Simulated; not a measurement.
# Charge state +3 of H_P in BP (F-43m), part 2 of 2

One charge state (+3) of a hydrogen on a lattice site in BP (F-43m), run in a cell of 54 host atoms with 1 P taken out and 1 H put in.

Plane-wave PAW DFT, r2SCAN; relaxation and single points of a defect supercell at fixed charge in a uniform background.

So far. Step 2 (Relaxing the atoms, r2SCAN): Among the atoms that came to bonding distance: B29–H10 1.24 Å (from 1.96).

### Step 3. Single point

Level of this step: plane-wave PAW DFT, r2SCAN; single point of a charged defect supercell on the structure relaxed with r2SCAN; PAW set soft_1.

This run also reports how far each state near the gap is spread, and the spin density at the nuclei.

Input file qp3_M1.point/input.yaml:

```yaml
crystal:
  checkpoint: "../qp3_M1.relax.run"
  host: checkpoint
total_charge: 3
basis:
  ecutwfc: 500
  xc_grid: 2
hamiltonian:
  xc: r2scan
  pseudopotentials: { kind: paw, paw: { folder: soft_1 } }
kpoints:
  mp_grid: { grid: [2, 2, 2], shift: [0.5, 0.5, 0.5] }
magnetization:
  spin_polarized: true
  initial_magnetization: 1
  spin_locking: { lock_magnetization: hard }
scf:
  occupations: { method: fixed }
  max_iter: 80
output:
  forces: true
  eigenvalues: true
  charged_corrections:
    epsilon: 9.31
    static_epsilon: 9.42
    defect_position: [0.25, 0.583333, 0.583333]
  eigenstates: { localisation: true }
  populations: true
  efg: {}
checkpoint:
  read: "../qp3_M1.relax.run"
  write: "../qp3_M1.point.run"
  compress: false
  write_wavefunctions: false
  write_every: 100000
```

Command:

```sh
$ dft run input.yaml --threads 4 --pin off --max-ram 7536MiB --backend cpu --events-out ev --progress --plain --runs-dir out
```

Numbers of over 12 decimals in the logs are rounded to 6 here.

Output:

```text
[...]
crystal.checkpoint: the structure is that of <dir>, a `relax` run, at its step 14: its result, under r2scan at a charge of 3 e; 54 atoms read, 0 with a starting moment; crystal.structure_sha256 for this input is
[...]
Crystal: 54 atoms, lattice volume = 630.129 Å³
Basis set: ecut = 500 eV, 16049 PW (Γ), exchange–correlation on 144×144×144 points (8 copies of the dense FFT grid, shifted against one another)
Bands: 159, of which v1, the nominal top of the filled ones, is band 105 counted from 1 (104 counted from 0)
Symmetry: 1 space group operations
[...]
k-points: 4 of 8 (time reversal used)
[...]
Stability of the state it starts from, as read at its close in the collinear treatment: not read, because the mixer in use, unlike msr1, does not test its closes by its own steps (another_mixer); its run was given moments
Starting moments: Σ|m| = 1 μB on 54 of 54 sites; this step starts from the density that it was given
[...]
SCF iter   1: F=—  HF=-24029.217287 eV  |F-HF|=—  |Δ(HF+E_count)|=         —  Δρ=2.01e-7 (↑2.01e-7 ↓2.00e-7)  dr2=8.60e-10  dr2_τ=4.35e-12  dr2_m=4.84e-12  M=1.000 μB ∫|m|=1.071 μB  β_m=1.20  ethr=1.35e-12  ⟨swp⟩=3.2  Hψ=2950  notcnv=0
[...]
SCF iter   2: F=-24029.217287 eV  HF=-24029.217287 eV  |F-HF|=2.69e-10  |Δ(HF+E_count)|=  2.55e-10  Δρ=1.52e-7 (↑1.52e-7 ↓1.50e-7)  dr2=5.26e-10  dr2_τ=2.32e-12  dr2_m=1.82e-13  M=1.000 μB ∫|m|=1.071 μB  ethr=1.00e-12  ⟨swp⟩=1.0  Hψ=1304  notcnv=0
SCF 1 converged in 2 iterations: F = -24029.217287 eV  dr2 = 5.26e-10
[...]
this state was not tested for a lower state beside it, because the mixer in use, unlike msr1, does not test its closes by its own steps (another_mixer; see scf.mixing.algorithm and scf.lower_state_search)
SCF converged after 2 iterations
Magnetization: 1.0000 μB (105.0000 up, 104.0000 down)
Absolute magnetization: 1.0727 μB (∫|ρ↑−ρ↓|, with the PAW one-centre terms)
[...]
Per-site moments (μB) at R_I (Å): [(0.013232, 0.804836), (0.0085106, 0.805582), (0.011904, 0.802718), [... 51 left out ...]
Free energy (F): -24029.217287 eV
[...]
Internal energy: -24029.217287 eV  (E = F + TS)
E sigma→0 (E₀):  -24029.217287 eV
Fermi energy:    8.419096 (↑ 8.423724, ↓ 8.414468) eV
[...]
--- Forces (eV/Å), atoms counted from 1 ---
  atom   1  B      0.00194429    -0.00139847    -0.00113112
  atom   2  P     -0.00260818     0.00264141    -0.00008007
  [... 1 atom left out ...]
  atom   4  P     -0.00038382    -0.00049952     0.00149939
  [... 1 atom left out ...]
  atom   6  P      0.00048643    -0.00045452     0.00105143
  [... 3 atoms left out ...]
  atom  10  H      0.00592843    -0.00551515    -0.00193524
  [... 6 atoms left out ...]
  atom  17  B     -0.00338354     0.00419943    -0.00032044
  [... 4 atoms left out ...]
  atom  22  P     -0.00098241     0.00002847     0.00063688
  [... 6 atoms left out ...]
  atom  29  B      0.00184540    -0.00194353     0.00072992
  [... 3 atoms left out ...]
  atom  33  B      0.00065840     0.00322549    -0.00210747
  [... 1 atom left out ...]
  atom  35  B     -0.00153118    -0.00075816    -0.00236768
  [... 10 atoms left out ...]
  atom  46  P     -0.00124666    -0.00051099     0.00126608
  [... 1 atom left out ...]
  atom  48  P     -0.00013167    -0.00145028     0.00132940
  [... 6 atoms left out ...]
  max |Σ_I F_I| component: 5.88e-3 eV/Å
--- PAW observables at the nuclei: V_zz in 10²¹ V/m², potentials from the cell's mean, atoms counted from 1 ---
  [... 6 lines on atoms farther from the defect left out ...]
  atom   4  P  V_zz =    -1.144740   η = 0.0736   by run symmetry: allowed
            electrostatic potential = -1494.792162 V   contact ρ = 16084.177915 e/Å³   contact ρ_s (e/Å³): all electrons -0.007945, valence -0.009341
  [... 2 lines on atoms farther from the defect left out ...]
  atom   6  P  V_zz =    +0.912885   η = 0.8469   by run symmetry: allowed
[...]
atom  10  H  V_zz =    +1.684766   η = 0.0051   by run symmetry: allowed
[...]
atom  17  B  V_zz =    +3.853085   η = 0.0151   by run symmetry: allowed
[...]
atom  22  P  V_zz =    +0.915315   η = 0.8594   by run symmetry: allowed
[...]
atom  29  B  V_zz =    -0.289950   η = 0.4574   by run symmetry: allowed
[...]
atom  33  B  V_zz =    +3.854449   η = 0.0152   by run symmetry: allowed
[...]
atom  35  B  V_zz =    +3.859115   η = 0.0049   by run symmetry: allowed
[...]
atom  46  P  V_zz =    +1.371933   η = 0.6502   by run symmetry: allowed
[...]
atom  48  P  V_zz =    +1.585060   η = 0.7243   by run symmetry: allowed
[...]
--- Charged-cell corrections in eV (Makov–Payne, q = +3.000 e, ε = 9.310 of the electrons, 9.420 with the ions) ---
[...]
E_corr1          = +2.344829  (monopole, q²α_M/2εL)
  F Makov-Payne    = n/a  (the rows are of the electrons' constant alone; dft place-levels tells what screens the charge)
[...]
--- Band table (eV; the first three rows and the last of 8) ---
[...]
[... further k-points left out ...]
--- Löwdin populations: 54 sites ---
  site symbol       q [e]    m [muB]
     0      B      3.5927     0.0207
     1      P      4.2526     0.0117
  [... 1 atom left out ...]
     3      P      4.2428     0.0128
  [... 1 atom left out ...]
     5      P      4.2419     0.0149
  [... 3 atoms left out ...]
     9      H      0.9504    -0.0009
  [... 6 atoms left out ...]
    16      B      3.2688     0.0250
  [... 4 atoms left out ...]
    21      P      4.2416     0.0149
  [... 6 atoms left out ...]
    28      B      3.5821     0.0183
  [... 3 atoms left out ...]
    32      B      3.2687     0.0255
  [... 1 atom left out ...]
    34      B      3.2686     0.0128
  [... 10 atoms left out ...]
    45      P      4.2500     0.0083
  [... 1 atom left out ...]
    47      P      4.2500     0.0064
  [... 6 atoms left out ...]
  spilling = 0.008346 (of n_electrons = 209.000000)
```

Elapsed: 57 s, on 4 threads of Arm Neoverse V1, shared host; peak memory 2.9 GiB.

From eigenstates.tsv, first k-point; energies on the run's zero. The participation number counts the atoms that a state is spread over, of 54; bands count from 0.

| spin | band | energy (eV) | occupation | participation | largest share on | share |
| --- | --- | --- | --- | --- | --- | --- |
| down | 98 | 7.297 | 1.00 | 37.1 | P40 | 0.05 |
| down | 99 | 7.434 | 1.00 | 46.1 | P6 | 0.03 |
| down | 100 | 7.619 | 1.00 | 47.8 | B23 | 0.03 |
| down | 101 | 7.690 | 1.00 | 46.0 | B27 | 0.03 |
| down | 102 | 7.694 | 1.00 | 44.5 | B9 | 0.04 |
| down | 103 | 8.415 | 1.00 | 44.7 | B13 | 0.03 |
| down | 104 | 8.522 | 0.00 | 44.3 | B9 | 0.04 |
| down | 105 | 9.318 | 0.00 | 14.9 | B35 | 0.18 |
| down | 106 | 10.120 | 0.00 | 11.6 | B35 | 0.23 |
| down | 107 | 10.471 | 0.00 | 12.2 | B33 | 0.19 |
| down | 108 | 10.892 | 0.00 | 51.5 | P36 | 0.03 |
| up | 99 | 7.373 | 1.00 | 45.7 | P6 | 0.03 |
| up | 100 | 7.572 | 1.00 | 48.0 | B23 | 0.03 |
| up | 101 | 7.613 | 1.00 | 46.1 | B45 | 0.03 |
| up | 102 | 7.680 | 1.00 | 44.6 | B9 | 0.04 |
| up | 103 | 8.357 | 1.00 | 44.8 | B13 | 0.03 |
| up | 104 | 8.424 | 1.00 | 44.9 | B9 | 0.04 |
| up | 105 | 9.285 | 0.00 | 15.2 | B35 | 0.17 |
| up | 106 | 10.086 | 0.00 | 11.2 | B35 | 0.24 |
| up | 107 | 10.418 | 0.00 | 11.6 | B17 | 0.19 |
| up | 108 | 10.873 | 0.00 | 51.5 | P36 | 0.03 |
| up | 109 | 10.919 | 0.00 | 47.4 | B17 | 0.04 |

Löwdin populations of the atoms near the centre, and their excess over far atoms of the same element, which can also hold differences between inequivalent host sites (the log counts sites from 0):

```csv
atom,distance from the centre (Å),electrons,excess
H10,0.72,0.950,-
B29,1.96,3.582,0.006
B17,2.32,3.269,-0.307
B33,2.33,3.269,-0.307
B35,2.33,3.269,-0.307
P4,3.18,4.243,-0.007
P6,3.19,4.242,-0.008
P22,3.19,4.242,-0.008
```

The atoms' spheres hold 0.57 of the 1 μB, none over 0.03 μB.

Isotropic hyperfine couplings from the contact spin densities (Fermi contact term with core polarisation, no dipolar part), the largest:

| atom | isotope | distance from the centre (Å) | contact spin density (e/Å³) | A (MHz) |
| --- | --- | --- | --- | --- |
| P36 | 31P | 5.54 | 0.0243 | 6.5 |
| P44 | 31P | 5.55 | -0.0192 | -5.1 |
| P34 | 31P | 5.54 | 0.0184 | 4.9 |
| P18 | 31P | 5.54 | 0.0181 | 4.9 |
| B33 | 11B | 2.33 | 0.0223 | 4.7 |
| B17 | 11B | 2.32 | 0.0219 | 4.6 |
| P40 | 31P | 5.54 | -0.0173 | -4.6 |
| P2 | 31P | 5.54 | -0.0173 | -4.6 |
| P50 | 31P | 4.55 | 0.0170 | 4.6 |
| P8 | 31P | 3.22 | -0.0135 | -3.6 |

From the caveats of place-levels on the r2SCAN run of this state at a 2×2×2 shifted mesh, each cut to its opening words:

- charge +3 (1 μB): it parts from the run at its places by a charge that spreads by about 1.9 Å along one vector (1.4 Å or more is wide), by its potential at epsilon 9.31, taken [...]
- charge +3 (1 μB): a band-filling correction moves a carrier to the host's band edge, which changes its energy by -1.533 eV
- charge +3 (1 μB): its alignment with the host at atomic sites is doubtful: the mean over the far sites moves by -0.1937 eV from their farther parts to their nearer, more than [...]
- charge +3 (1 μB): filled levels lie above empty ones at the fixed electron count
- charge +3 (1 μB): flagged: stability check not made

### Step 4. Summary of results

- charge: +3
- total moment: 1.00 μB, locked in the input
- energy gained in the first finished relaxation of this state as set up: 2.92 eV, from the randomly displaced start
- largest displacement from the ideal sites: 0.72 Å
- neighbours of H10: B 1.24, P 2.63, P 2.64, P 2.64, B 2.65, B 2.65, B 2.66 Å
- move of H10 off its site: 0.72 Å
- states at the filling edge: highest filled above lowest empty

**Reading.** At charge +3 the cell relaxes by 2.92 eV from its start (a figure that depends in part on that start) in its first finished relaxation; after the last one (r2SCAN) atoms stand up to 0.72 Å from the ideal sites. place-levels (r2SCAN) holds charge +3 at 1 μB, and puts (+3/+2) at 0.00 eV (with band filling) (no change of the lowest state) above the valence top, with a gap of 1.41 eV. The energy fell by 2.916 eV from the randomly displaced start; against the sites as typed, H10 ends farthest off, by 0.72 Å, once the mean shift is taken out. H10 ends 0.72 Å from where it was put, so the defect's name tells the start alone. Against a neutral run at the same places, place-levels reads the difference in charge as wide (1.85 Å where it is widest against the cell, wide from 1.36 Å); the carrier so read can be that of either run. Under r2SCAN at a 2×2×2 shifted mesh, the highest filled level lies above the lowest empty one, over k-points or spin channels, which fixed occupations don't describe. Under r2SCAN at a 2×2×2 shifted mesh, the place-levels run that reads this state adds a band-filling term of -1.53 eV, which it does where it finds carriers beyond a band edge of the host. Under r2SCAN the spin or a carrier reads as spread out; as far as it is, those hyperfine couplings shrink as the cell grows and aren't those of a centre alone. What this leaves open: r2SCAN makes the gap too small and tends to spread out bound carriers.

[Logs are printed without paths, hosts, clocks, repeated set-up lines and the standing remarks that a program may print on its own settings, such as how far it seeks lower states.]

[Hosts, paths, dates, database ids (printed as entryN), source tags and the programs' standing remarks are cut or masked in the printed files.]

[A defect's name tells the site on which it was built; relaxed atoms can leave that site.]

[For some hosts the program warned that the k-mesh of the response run may be too coarse for force constants and the static dielectric constant; such warnings are not shown here.]
